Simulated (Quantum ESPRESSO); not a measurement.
# Energy-loss spectra of CaS (Oldhamite) at finite momentum, part 2 of 2

What would EELS show for CaS (Oldhamite) at finite q? The cell comes from an older database entry, whose edges can differ from later determinations, mostly by under a per cent.

Quantum ESPRESSO 7.5; DFT, PBE, plane waves with norm-conserving potentials (PseudoDojo), scalar-relativistic, Liouville-Lanczos linear response at finite momentum transfer.

So far. Step 2 (Ground state): There is a gap, 2.42 eV on this mesh (points off the mesh can give less).

The database entry behind the starting cell differs from later determinations by our own check (0.1 to 0.3 % short, probably kX units), so it need not match the best structure at ambient conditions.

### 4. Loss function, TDDFT (continued)

|q| = 0.30 Å⁻¹. The momentum lies along (1.00, 0.00, 0.00); sum at mesh points, not converged in k. Table of loss function −Im 1/ε(q,E), q = 0.30 Å⁻¹ by energy loss; read off at these points:

| energy loss (eV) | loss function −Im 1/ε(q,E), q = 0.30 Å⁻¹ |
| --- | --- |
| 0.0 | 0 |
| 1.0 | 0.00219 |
| 2.0 | 0.00464 |
| 3.0 | 0.00778 |
| 4.0 | 0.0127 |
| 5.0 | 0.0246 |
| 6.0 | 0.0912 |
| 7.0 | 0.165 |
| 8.0 | 0.238 |
| 9.0 | 0.322 |
| 10.0 | 0.428 |
| 11.0 | 0.560 |
| 12.0 | 0.721 |
| 13.0 | 0.898 |
| 14.0 | 1.07 |
| 15.0 | 1.19 |
| 16.0 | 1.25 |
| 16.2 | 1.25 |
| 17.0 | 1.22 |
| 18.0 | 1.11 |
| 19.0 | 0.939 |
| 20.0 | 0.762 |
| 21.0 | 0.613 |
| 22.0 | 0.504 |
| 23.0 | 0.434 |
| 24.0 | 0.395 |
| 25.0 | 0.383 |
| 26.0 | 0.393 |
| 27.0 | 0.424 |
| 28.0 | 0.472 |
| 29.0 | 0.529 |
| 30.0 | 0.578 |
| 31.0 | 0.598 |
| 32.0 | 0.584 |
| 33.0 | 0.551 |
| 34.0 | 0.520 |
| 35.0 | 0.506 |
| 36.0 | 0.513 |
| 37.0 | 0.539 |
| 38.0 | 0.567 |
| 39.0 | 0.562 |
| 40.0 | 0.506 |

The most distinct maxima of the loss function −Im 1/ε(q,E), q = 0.30 Å⁻¹ lie at 16.2 and 31.0 eV, the highest at 16.2 eV.

### 5. Loss function, RPA

The inverse dielectric function at finite momentum is what electrons and inelastic X-rays measure.

Contents of eels.in:

```
&lr_input
  prefix = 'x'
  outdir = './tmp'
  restart = .false.
/
&lr_control
  calculator = 'lanczos'
  itermax = 300
  q1 = 0.19197
  q2 = 0.0
  q3 = 0.0
  approximation = 'RPA_with_CLFE'
  pseudo_hermitian = .true.
/
```

Contents of spectrum.in:

```
&lr_input
  prefix = 'x'
  outdir = './tmp'
  eels = .true.
  itermax0 = 300
  itermax = 20000
  extrapolation = 'osc'
  epsil = 0.02205
  units = 1
  start = 0.0
  end = 40
  increment = 0.08
/
```

Launch:

```
$ mpirun -n 4 turbo_eels.x -nk 4 -in eels.in
$ turbo_spectrum.x -in spectrum.in
```

The log of the run:

```text
[banner, memory and clock lines left out]

     IMPORTANT: XC functional enforced from input :
     Exchange-correlation= PBE
                           (   1   4   3   4   0   0   0)
     Any further DFT definition will be discarded

     G-vector sticks info

     I. Timrov, N. Vast, R. Gebauer, and S. Baroni,
     Electron energy loss and inelastic x-ray scattering cross sections
     from time-dependent density-functional perturbation theory
     Phys. Rev. B 88, 064301 (2013); ibid. 91, 139901 (2015).

     I. Timrov, N. Vast, R. Gebauer, and S. Baroni,
[...]
Lanczos iteration:    299
     alpha(00000299)=  0.000000
     beta (00000299)= 35.836289
     gamma(00000299)= 35.836289
     z1=       1  0.000000000000000E+00  0.000000000000000E+00

     Lanczos iteration:    300
     alpha(00000300)=  0.000000
     beta (00000300)= 36.197632
     gamma(00000300)= 36.197632
     z1=       1 -0.453883172358683E-02  0.134790079440403E-13
     End of Lanczos iterations

     Finished linear response calculation...

                                        0.00s GPU  (     150 calls)
                                        0.00s GPU  (    2700 calls)

     US routines

     EELS routines
                                        0.00s GPU  (     150 calls)
```

Wall time 5.3 min (4 MPI ranks of Arm Neoverse N1, shared host); peak memory 0.15 GiB.

Numbers from this step:

```
f-sum rule violated by                                    : 42.39 %
centre of weight of the strongest loss peak in the window : 16.16 eV
```

|q| = 0.30 Å⁻¹. The momentum lies along (1.00, 0.00, 0.00); sum at mesh points, not converged in k. Loss function −Im 1/ε(q,E), q = 0.30 Å⁻¹ against energy loss; read off at these points:

| energy loss (eV) | loss function −Im 1/ε(q,E), q = 0.30 Å⁻¹ |
| --- | --- |
| 0.0 | 0 |
| 2.0 | 0.00454 |
| 4.0 | 0.0125 |
| 6.0 | 0.0951 |
| 8.0 | 0.233 |
| 10.0 | 0.411 |
| 12.0 | 0.709 |
| 14.0 | 1.05 |
| 15.6 | 1.14 |
| 16.0 | 1.13 |
| 18.0 | 1.00 |
| 20.0 | 0.776 |
| 22.0 | 0.551 |
| 24.0 | 0.429 |
| 26.0 | 0.412 |
| 28.0 | 0.478 |
| 30.0 | 0.565 |
| 30.6 | 0.571 |
| 32.0 | 0.528 |
| 34.0 | 0.423 |
| 36.0 | 0.385 |
| 38.0 | 0.438 |
| 40.0 | 0.505 |

The centre of weight of the strongest loss peak hardly moves (16.13 to 16.16 eV), at about the same cost.

### 6. Results

- centre of weight of the strongest loss peak in the window (loss function, TDDFT, q = 0.30 per Å): 16.1 eV
- centre of weight of the strongest loss peak in the window (loss function, RPA, q = 0.30 per Å): 16.2 eV

**Reading.** The centre of weight of the loss peak changes by under 1 % in “loss function, RPA”. At q = 0.30 Å⁻¹ the loss function has distinct maxima near 16.2 eV, 31.1 eV and 38.4 eV. Heights and fine structure depend on the k-mesh and the broadening typed, and on the length of the Lanczos chain. The window ends at 40 eV, and stronger loss can lie above it. Excitons are missing, and the PBE gap shifts the onset of loss.

[Machine, clock, banner and «Message from routine» lines are left out of the logs.]

[Logs are printed without paths, hosts, clocks, repeated set-up lines and the standing remarks that a program may print on its own settings, such as how far it seeks lower states.]

[Hosts, paths, dates, database ids (printed as entryN), source tags and the programs' standing remarks are cut or masked in the printed files.]
